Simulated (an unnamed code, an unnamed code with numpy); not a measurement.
# RbLuS2: photoexcited carriers and the lattice, part 2 of 2

Wanted: the softening of RbLuS2 under strong photoexcitation.

unnamed code; DFT PBEsol, scalar-relativistic, plane waves, PAW.

So far: Starting point; The cell as tabulated.

## (3) Self-consistent run, excited electrons 0 e/cell

A self-consistent run at this geometry gives its density, potential and energy.

File input.yaml:

```yaml
crystal:
  lattice:
    - [1.9954998884, 1.1521022311, 7.6126670252]
    - [-1.9954998884, 1.1521022311, 7.6126670252]
    - [0.0, -2.3042049622, 7.6126669496]
  atoms:
    - { symbol: Rb, position: [1.0, 0.0, 0.0] }
    - { symbol: Lu, position: [0.5, 0.5, 0.5] }
    - { symbol: S, position: [0.2292711964, 0.2292711964, 0.2292711964] }
    - { symbol: S, position: [0.7707288036, 0.7707288036, 0.7707288036] }
kpoints:
  mp_grid: { grid: [12, 12, 12] }
hamiltonian:
  xc: pbesol
scf:
  occupations: { method: fermi_dirac, width: 0.1 }
  n_extra_bands: 10
output:
  forces: true
  stress: true
  eigenvalues: true
  populations: true
```

Run with:

```
> dft run input.yaml --threads 4 --pin off --max-ram 8192MiB --backend cpu --events-out ev --progress --plain --runs-dir out
```

Numbers of over 12 decimals in the logs are rounded to 6 here.

What it wrote:

```text
[...]
Crystal: 4 atoms, lattice volume = 105.010 Å³
Basis set: ecut = 420 eV, 2065 PW (Γ), FFT grids on a1−a3, a2−a3, a3, exchange–correlation on 54×54×108 points (8 copies of the dense FFT grid, shifted against one another)
Bands: 33, of which v1, the nominal top of the filled ones, is band 23 counted from 1 (22 counted from 0)
Symmetry: 12 space group operations
[...]
k-points: 189 of 1728
[...]
SCF iter   1: F=—  HF=-19605.678879 eV  |F-HF|=—  |Δ(HF+E_count)|=         —  Δρ=4.44e-3  dr2=3.88e-2  ethr=1.77e-3  ⟨swp⟩=8.1  Hψ=33149  notcnv=0  defer=70
[...]
SCF iter   8: F=-19605.665758 eV  HF=-19605.665758 eV  |F-HF|=8.29e-9  |Δ(HF+E_count)|=   5.34e-8  Δρ=2.85e-6  dr2=1.10e-8  ethr=2.17e-10  ⟨swp⟩=13.2  Hψ=42931  notcnv=0
SCF 1 converged in 8 iterations: F = -19605.665758 eV  dr2 = 1.10e-8
[...]
SCF converged after 8 iterations
Free energy (F): -19605.665758 eV
[...]
Internal energy: -19605.665756 eV  (E = F + TS)
E sigma→0 (E₀):  -19605.665757 eV
Entropy (-TS):   -0.000002 eV (-0.001 meV/atom)
Fermi energy:    8.133519 eV
[...]
--- Forces (eV/Å), atoms counted from 1 ---
  atom   1  Rb    -0.00000000    -0.00000000     0.00000000
  atom   2  Lu     0.00000000     0.00000000     0.00000000
  atom   3  S      0.00000000    -0.00000000     0.00003277
  atom   4  S     -0.00000000     0.00000000    -0.00003277
  max |Σ_I F_I| component: 1.73e-18 eV/Å
--- Stress (GPa, compression-positive) ---
       -1.849574       0.000000      -0.000000
        0.000000      -1.849574      -0.000000
       -0.000000      -0.000000      -1.453255
  P = ⅓ Tr σ = -1.7175 GPa (-17.175 kbar)
--- Band table (eV; the first three rows and the last of 189) ---
  k-point 0: bands = [... 19 lower, 5.2422, 6.7454, 7.0035, 7.0035, 10.0419, 10.5916, 10.6516, 10.6516, ... 6 higher]
  k-point 1: bands = [... 19 lower, 5.2694, 6.6380, 6.7609, 6.9057, 10.2382, 10.5342, 10.8133, 10.9091, ... 6 higher]
  k-point 2: bands = [... 19 lower, 5.3404, 5.9195, 6.6728, 6.7402, 10.2985, 10.6655, 11.2129, 11.5236, ... 6 higher]
  k-point 188: bands = [... 19 lower, 5.2804, 5.9131, 6.9119, 6.9119, 10.6514, 10.7181, 10.7181, 10.9234, ... 6 higher]
--- Löwdin populations: 4 sites ---
  site symbol       q [e]
     0     Rb      8.2466
     1     Lu     24.4171
     2      S      6.5935
     3      S      6.5935
  spilling = 0.003247 (of n_electrons = 46.000000)
```

Wall time 12 s (4 threads of Arm Neoverse V2, shared host); peak memory 0.73 GiB.

Numbers from this step:

- free energy: -19605.6658 eV
- CBM k: 0, -0.5, -0.5
- gap on the ground-state mesh: 2.198 eV

At this level the gap is 2.20 eV on the k-mesh of the self-consistent run, which can miss the band edges.

## (4) Phonons, excited electrons 0 e/cell

Small displacements give forces, and their differences give the force constants; the supercell sets the range that they can have.

Changes to input.yaml since step 3:

```diff
@@ -18,5 +18,5 @@
 output:
-  forces: true
-  stress: true
   eigenvalues: true
-  populations: true
+phonons:
+  method: fd
+  supercell: [1, 1, 1]
```

What it wrote:

```text
[...]
Crystal: 4 atoms, lattice volume = 105.010 Å³
Basis set: ecut = 420 eV, 2065 PW (Γ), exchange–correlation on 108×108×108 points (8 copies of the dense FFT grid, shifted against one another)
Bands: 33, of which v1, the nominal top of the filled ones, is band 23 counted from 1 (22 counted from 0)
Symmetry: 12 space group operations
k-points: 189 of 1728
[...]
SCF iter   1: F=—  HF=-19605.678735 eV  |F-HF|=—  |Δ(HF+E_count)|=         —  Δρ=4.44e-3  dr2=3.88e-2  ethr=1.77e-3  ⟨swp⟩=8.0  Hψ=33131  notcnv=0  defer=79
[...]
SCF iter  11: F=-19605.665758 eV  HF=-19605.665758 eV  |F-HF|=3.64e-12  |Δ(HF+E_count)|=  4.00e-11  Δρ=6.81e-8  dr2=7.40e-12  ethr=1.00e-12  ⟨swp⟩=12.9  Hψ=38804  notcnv=0
SCF 1 converged in 11 iterations: F = -19605.665758 eV  dr2 = 7.40e-12
[...]
Symmetry: 2 space group operations
k-points: 476 of 1728 (time reversal used)
[...]
SCF iter   8: F=-19605.665753 eV  HF=-19605.665753 eV  |F-HF|=0.00e0  |Δ(HF+E_count)|=  1.09e-11  Δρ=2.12e-8  dr2=7.45e-13  ethr=1.00e-12  ⟨swp⟩=7.7  Hψ=82963  notcnv=0
SCF 2 converged in 8 iterations: F = -19605.665753 eV  dr2 = 7.45e-13
[...]
SCF iter   9: F=-19605.665739 eV  HF=-19605.665739 eV  |F-HF|=3.64e-12  |Δ(HF+E_count)|=  1.09e-11  Δρ=3.25e-8  dr2=1.56e-12  ethr=1.00e-12  ⟨swp⟩=8.0  Hψ=83513  notcnv=0
SCF 3 converged in 9 iterations: F = -19605.665739 eV  dr2 = 1.56e-12
[...]
SCF iter   8: F=-19605.665744 eV  HF=-19605.665744 eV  |F-HF|=0.00e0  |Δ(HF+E_count)|=  1.46e-11  Δρ=3.78e-8  dr2=2.39e-12  ethr=1.00e-12  ⟨swp⟩=8.0  Hψ=87190  notcnv=0
SCF 4 converged in 8 iterations: F = -19605.665744 eV  dr2 = 2.39e-12
[...]
SCF iter   5: F=-19605.665744 eV  HF=-19605.665744 eV  |F-HF|=0.00e0  |Δ(HF+E_count)|=  1.46e-11  Δρ=2.78e-8  dr2=9.71e-13  ethr=1.00e-12  ⟨swp⟩=7.7  Hψ=85937  notcnv=0
SCF 5 converged in 5 iterations: F = -19605.665744 eV  dr2 = 9.71e-13
SCF converged after 11 iterations
Free energy (F): -19605.665758 eV
[...]
Internal energy: -19605.665756 eV  (E = F + TS)
E sigma→0 (E₀):  -19605.665757 eV
Entropy (-TS):   -0.000002 eV (-0.001 meV/atom)
Fermi energy:    8.133504 eV
[...]
--- Forces (eV/Å), atoms counted from 1 ---
  atom   1  Rb    -0.00000000    -0.00000000     0.00000000
  atom   2  Lu     0.00000000     0.00000000     0.00000000
  atom   3  S      0.00000000    -0.00000000     0.00001961
  atom   4  S     -0.00000000     0.00000000    -0.00001961
  max |Σ_I F_I| component: 1.40e-28 eV/Å
--- Band table (eV; the first three rows and the last of 189) ---
  k-point 0: bands = [... 19 lower, 5.2422, 6.7454, 7.0035, 7.0035, 10.0418, 10.5916, 10.6515, 10.6515, ... 6 higher]
  k-point 1: bands = [... 19 lower, 5.2694, 6.6380, 6.7609, 6.9056, 10.2381, 10.5342, 10.8132, 10.9091, ... 6 higher]
  k-point 2: bands = [... 19 lower, 5.3404, 5.9195, 6.6728, 6.7402, 10.2985, 10.6655, 11.2129, 11.5235, ... 6 higher]
  k-point 188: bands = [... 19 lower, 5.2804, 5.9131, 6.9119, 6.9119, 10.6514, 10.7180, 10.7180, 10.9233, ... 6 higher]
--- Phonons: 4 displaced members + reference (amplitude 0.0025 Å, Σ member SCF iterations 30) ---
  symmetry images taken by strict's conditions (phonons.symmetry_images: auto; settled by no image being taken that strict refuses)
  ASR residual: 3.321e-4 → 0.000e0 eV/Å²; symmetrization residual: 1.321e-4 eV/Å²
  largest component of a force at the reference: 2.0e-5 eV/Å
  ASR residual per site (eV/Å²): 7.27e-5 3.32e-4 5.20e-5 5.20e-5
  Γ frequencies (cm⁻¹): 0.00 0.00 0.00 65.45 65.45 109.52 165.11 165.11 208.47 208.47 227.96 268.51
  density of states and harmonic sums: on the 18×18×18 q-mesh, interpolated from the force constants of a 1×1×1 supercell (no non-analytic term)
  largest difference from the sums on the solved wave vectors: F 6.20e-1 eV, S 8.78e-4 and C_V 2.58e-4 eV/K
  zero-point energy: 0.102934 eV/cell   skipped modes (ω ≤ 0): 3   left out of the sums: 4.29e-5 of the cell's modes: C_V's classical limit lies that fraction below 3 k_B per atom; for a crystal, a wire or a layer, F and S can be off by more, and a phonons.interpolated_qmesh denser along its periods is the remedy for the sampling
```

The job ended after 2.4 min (4 threads; peak memory 1.6 GiB).

Numbers from this step:

| Quantity | Value |
| --- | --- |
| point group | -3m |

## (5) Self-consistent run, excited carriers

Changes to input.yaml since step 4:

```diff
@@ -15,8 +15,8 @@
 scf:
-  occupations: { method: fermi_dirac, width: 0.1 }
+  occupations: { method: fermi_dirac, width: 0.1, conduction_electrons: 0.04 }
   n_extra_bands: 10
 output:
+  forces: true
+  stress: true
   eigenvalues: true
-phonons:
-  method: fd
-  supercell: [1, 1, 1]
+  populations: true
```

What it wrote:

```text
[...]
Crystal: 4 atoms, lattice volume = 105.010 Å³
Basis set: ecut = 420 eV, 2065 PW (Γ), FFT grids on a1−a3, a2−a3, a3, exchange–correlation on 54×54×108 points (8 copies of the dense FFT grid, shifted against one another)
Bands: 34, of which v1, the nominal top of the filled ones, is band 23 counted from 1 (22 counted from 0)
Symmetry: 12 space group operations
[...]
k-point 2: bands = [... 19 lower, 5.3231, 5.9015, 6.6519, 6.7210, 10.2982, 10.6626, 11.2133, 11.5196, ... 7 higher]
  k-point 188: bands = [... 19 lower, 5.2634, 5.8983, 6.8899, 6.8899, 10.6499, 10.7194, 10.7194, 10.9175, ... 7 higher]
--- Löwdin populations: 4 sites ---
  site symbol       q [e]
     0     Rb      8.2482
     1     Lu     24.4347
     2      S      6.5820
     3      S      6.5820
  spilling = 0.003329 (of n_electrons = 46.000000)
[key lines of the parts left out:]
SCF converged after 12 iterations
Free energy (F): -19605.585746 eV
Fermi energy:    8.133700 (holes 7.014512, electrons 9.252887) eV
P = ⅓ Tr σ = -1.8119 GPa (-18.119 kbar)
```

It took 15 s on 4 threads; peak memory 0.72 GiB.

## (6) Phonons, excited electrons 0.04 e/cell

Changes to input.yaml since step 5:

```diff
@@ -18,5 +18,5 @@
 output:
-  forces: true
-  stress: true
   eigenvalues: true
-  populations: true
+phonons:
+  method: fd
+  supercell: [1, 1, 1]
```

What it wrote:

```text
[...]
Crystal: 4 atoms, lattice volume = 105.010 Å³
Basis set: ecut = 420 eV, 2065 PW (Γ), exchange–correlation on 108×108×108 points (8 copies of the dense FFT grid, shifted against one another)
Bands: 34, of which v1, the nominal top of the filled ones, is band 23 counted from 1 (22 counted from 0)
Symmetry: 12 space group operations
k-points: 189 of 1728
[...]
k-point 2: bands = [... 19 lower, 5.3231, 5.9015, 6.6518, 6.7210, 10.2982, 10.6626, 11.2133, 11.5195, ... 7 higher]
  k-point 188: bands = [... 19 lower, 5.2633, 5.8983, 6.8899, 6.8899, 10.6499, 10.7193, 10.7193, 10.9175, ... 7 higher]
[...]
ASR residual: 6.776e-4 → 0.000e0 eV/Å²; symmetrization residual: 2.844e-4 eV/Å²
  largest component of a force at the reference: 8.2e-3 eV/Å
  ASR residual per site (eV/Å²): 6.78e-4 4.21e-4 1.87e-4 1.87e-4
[...]
[key lines of the parts left out:]
SCF converged after 15 iterations
Free energy (F): -19605.585746 eV
Fermi energy:    8.133679 (holes 7.014506, electrons 9.252851) eV
```

Wall time 2.4 min (4 threads); peak memory 1.6 GiB.

## (7) Self-consistent run, excited carriers

input.yaml, the sections that differ from step 6:

```yaml
scf:
  occupations: { method: fermi_dirac, width: 0.1, conduction_electrons: 0.16 }
  n_extra_bands: 10
output:
  forces: true
  stress: true
  eigenvalues: true
  populations: true
# crystal, kpoints, hamiltonian: as in step 6
# phonons: removed
```

What it wrote:

```text
[...]
Crystal: 4 atoms, lattice volume = 105.010 Å³
Basis set: ecut = 420 eV, 2065 PW (Γ), FFT grids on a1−a3, a2−a3, a3, exchange–correlation on 54×54×108 points (8 copies of the dense FFT grid, shifted against one another)
Bands: 34, of which v1, the nominal top of the filled ones, is band 23 counted from 1 (22 counted from 0)
Symmetry: 12 space group operations
[...]
k-point 2: bands = [... 19 lower, 5.2773, 5.8534, 6.5954, 6.6640, 10.3025, 10.6521, 11.2204, 11.5132, ... 7 higher]
  k-point 188: bands = [... 19 lower, 5.2182, 5.8533, 6.8298, 6.8298, 10.6507, 10.7295, 10.7295, 10.8978, ... 7 higher]
--- Löwdin populations: 4 sites ---
  site symbol       q [e]
     0     Rb      8.2522
     1     Lu     24.4869
     2      S      6.5483
     3      S      6.5483
  spilling = 0.003572 (of n_electrons = 46.000000)
[key lines of the parts left out:]
SCF converged after 12 iterations
Free energy (F): -19605.284959 eV
Fermi energy:    8.130736 (holes 6.778142, electrons 9.483331) eV
P = ⅓ Tr σ = -2.0501 GPa (-20.501 kbar)
```

It took 15 s on 4 threads; peak memory 0.73 GiB.

## (8) Phonons, excited electrons 0.16 e/cell

Changes to input.yaml since step 7:

```diff
@@ -18,5 +18,5 @@
 output:
-  forces: true
-  stress: true
   eigenvalues: true
-  populations: true
+phonons:
+  method: fd
+  supercell: [1, 1, 1]
```

What it wrote:

```text
[...]
Crystal: 4 atoms, lattice volume = 105.010 Å³
Basis set: ecut = 420 eV, 2065 PW (Γ), exchange–correlation on 108×108×108 points (8 copies of the dense FFT grid, shifted against one another)
Bands: 34, of which v1, the nominal top of the filled ones, is band 23 counted from 1 (22 counted from 0)
Symmetry: 12 space group operations
k-points: 189 of 1728
[...]
k-point 2: bands = [... 19 lower, 5.2772, 5.8533, 6.5954, 6.6639, 10.3025, 10.6521, 11.2203, 11.5131, ... 7 higher]
  k-point 188: bands = [... 19 lower, 5.2182, 5.8533, 6.8298, 6.8298, 10.6507, 10.7294, 10.7294, 10.8978, ... 7 higher]
[...]
ASR residual: 6.633e-4 → 0.000e0 eV/Å²; symmetrization residual: 8.266e-5 eV/Å²
  largest component of a force at the reference: 2.3e-2 eV/Å
  ASR residual per site (eV/Å²): 4.03e-4 6.63e-4 1.28e-4 1.28e-4
[...]
[key lines of the parts left out:]
SCF converged after 15 iterations
Free energy (F): -19605.284959 eV
Fermi energy:    8.130704 (holes 6.778115, electrons 9.483292) eV
```

It took 2.6 min on 4 threads; peak memory 1.6 GiB.

## (9) Self-consistent run, excited carriers

input.yaml, the sections that differ from step 8:

```yaml
scf:
  occupations: { method: fermi_dirac, width: 0.1, conduction_electrons: 0.4 }
  n_extra_bands: 10
output:
  forces: true
  stress: true
  eigenvalues: true
  populations: true
# crystal, kpoints, hamiltonian: as in step 8
# phonons: removed
```

What it wrote:

```text
[...]
Crystal: 4 atoms, lattice volume = 105.010 Å³
Basis set: ecut = 420 eV, 2065 PW (Γ), FFT grids on a1−a3, a2−a3, a3, exchange–correlation on 54×54×108 points (8 copies of the dense FFT grid, shifted against one another)
Bands: 34, of which v1, the nominal top of the filled ones, is band 23 counted from 1 (22 counted from 0)
Symmetry: 12 space group operations
[...]
k-point 2: bands = [... 19 lower, 5.1986, 5.7693, 6.4956, 6.5524, 10.3230, 10.6274, 11.2484, 11.5140, ... 7 higher]
  k-point 188: bands = [... 19 lower, 5.1410, 5.7631, 6.7224, 6.7224, 10.6645, 10.7641, 10.7641, 10.8543, ... 7 higher]
--- Löwdin populations: 4 sites ---
  site symbol       q [e]
     0     Rb      8.2591
     1     Lu     24.5905
     2      S      6.4818
     3      S      6.4818
  spilling = 0.004059 (of n_electrons = 46.000000)
[key lines of the parts left out:]
SCF converged after 11 iterations
Free energy (F): -19604.571176 eV
Fermi energy:    8.129095 (holes 6.524474, electrons 9.733717) eV
P = ⅓ Tr σ = -2.4182 GPa (-24.182 kbar)
```

It took 15 s on 4 threads; peak memory 0.73 GiB.

## (10) Phonons, excited electrons 0.4 e/cell

Changes to input.yaml since step 9:

```diff
@@ -18,5 +18,5 @@
 output:
-  forces: true
-  stress: true
   eigenvalues: true
-  populations: true
+phonons:
+  method: fd
+  supercell: [1, 1, 1]
```

What it wrote:

```text
[...]
Crystal: 4 atoms, lattice volume = 105.010 Å³
Basis set: ecut = 420 eV, 2065 PW (Γ), exchange–correlation on 108×108×108 points (8 copies of the dense FFT grid, shifted against one another)
Bands: 34, of which v1, the nominal top of the filled ones, is band 23 counted from 1 (22 counted from 0)
Symmetry: 12 space group operations
k-points: 189 of 1728
[...]
k-point 2: bands = [... 19 lower, 5.1985, 5.7693, 6.4956, 6.5524, 10.3229, 10.6273, 11.2483, 11.5139, ... 7 higher]
  k-point 188: bands = [... 19 lower, 5.1409, 5.7630, 6.7223, 6.7223, 10.6644, 10.7640, 10.7640, 10.8543, ... 7 higher]
[...]
ASR residual: 1.292e-3 → 0.000e0 eV/Å²; symmetrization residual: 6.083e-4 eV/Å²
  largest component of a force at the reference: 2.7e-2 eV/Å
  ASR residual per site (eV/Å²): 9.00e-4 1.29e-3 1.33e-4 1.33e-4
[...]
[key lines of the parts left out:]
SCF converged after 14 iterations
Free energy (F): -19604.571176 eV
Fermi energy:    8.129029 (holes 6.524424, electrons 9.733635) eV
```

Run time: 2.5 min. Hardware: 4 threads; peak memory 1.6 GiB.

## (11) The series

This step: DFT PBEsol, scalar-relativistic, plane waves, PAW (unnamed code with numpy post-processing).

At the cell of the ground state; adiabatic phonons, no LO-TO term. Series, by row:

| x electrons a cell held in the conduction bands (e/cell) | carriers (cm^-3) | pressure change (GPa) | gap between the band sets (eV) | Fermi level - valence top (eV) | largest force component (eV/Å) | highest Γ mode (cm⁻¹) | lowest optical Γ mode (cm⁻¹) | lowest mode off Γ (cm⁻¹) |
| --- | --- | --- | --- | --- | --- | --- | --- | --- |
| 0 | 0 | 0 | 2.197 | - | 0 | 268.5 | 65.5 | - |
| 0.04 | 3.81e20 | -0.095 | 2.218 | - | 0.0082 | 266.9 | 66.1 | - |
| 0.16 | 1.52e21 | -0.333 | 2.277 | - | 0.0232 | 262 | 67.5 | - |
| 0.4 | 3.81e21 | -0.701 | 2.389 | - | 0.0266 | 252 | 69.2 | - |

The frequency by x electrons a cell held in the conduction bands:

| x electrons a cell held in the conduction bands (e/cell) | highest Γ mode (cm⁻¹) | lowest optical Γ mode (cm⁻¹) |
| --- | --- | --- |
| 0.000 | 268 | 65.5 |
| 0.040 | 267 | 66.1 |
| 0.160 | 262 | 67.5 |
| 0.400 | 252 | 69.2 |

## (12) Results

```
x electrons a cell held in the conduction bands (e/cell), first and last : 0 and 0.4
carriers (cm^-3), first and last                                         : 0 and 3.81e21
pressure change (GPa), first and last                                    : 0 and -0.701
gap between the band sets (eV), first and last                           : 2.197 and 2.389
largest force component (eV/Å), first and last                           : 0 and 0.0266
highest Γ mode (cm⁻¹), first and last                                    : 268.5 and 252
lowest optical Γ mode (cm⁻¹), first and last                             : 65.5 and 69.2
```

In words: With 0.4 excited electrons a cell the highest zone-centre frequency falls by 6.1 %. The highest zone-centre frequency goes from 268 to 252 cm⁻¹ at the last point. At the last point the carriers lower the mean pressure on the clamped cell by 0.7 GPa. Frequencies are ranked by size, not followed by pattern, so where modes cross a single mode can soften far more than these figures show. In the members of the series only the zone centre was solved for the phonons. The ions stay at their ground-state places. The gap column is the Kohn–Sham value and leaves out the change in screened exchange among the carriers. Electrons and holes keep separate Fermi levels, as after a light pulse and before recombination. Spin–orbit coupling is left out, which can shift and split bands of the heavier elements.

[Launcher and loader lines and one remark on files are left out of these logs.]

[Logs are printed without paths, hosts, clocks, repeated set-up lines and the standing remarks that a program may print on its own settings, such as how far it seeks lower states.]

[Hosts, paths, dates, database ids (printed as entryN), source tags and the programs' standing remarks are cut or masked in the printed files.]
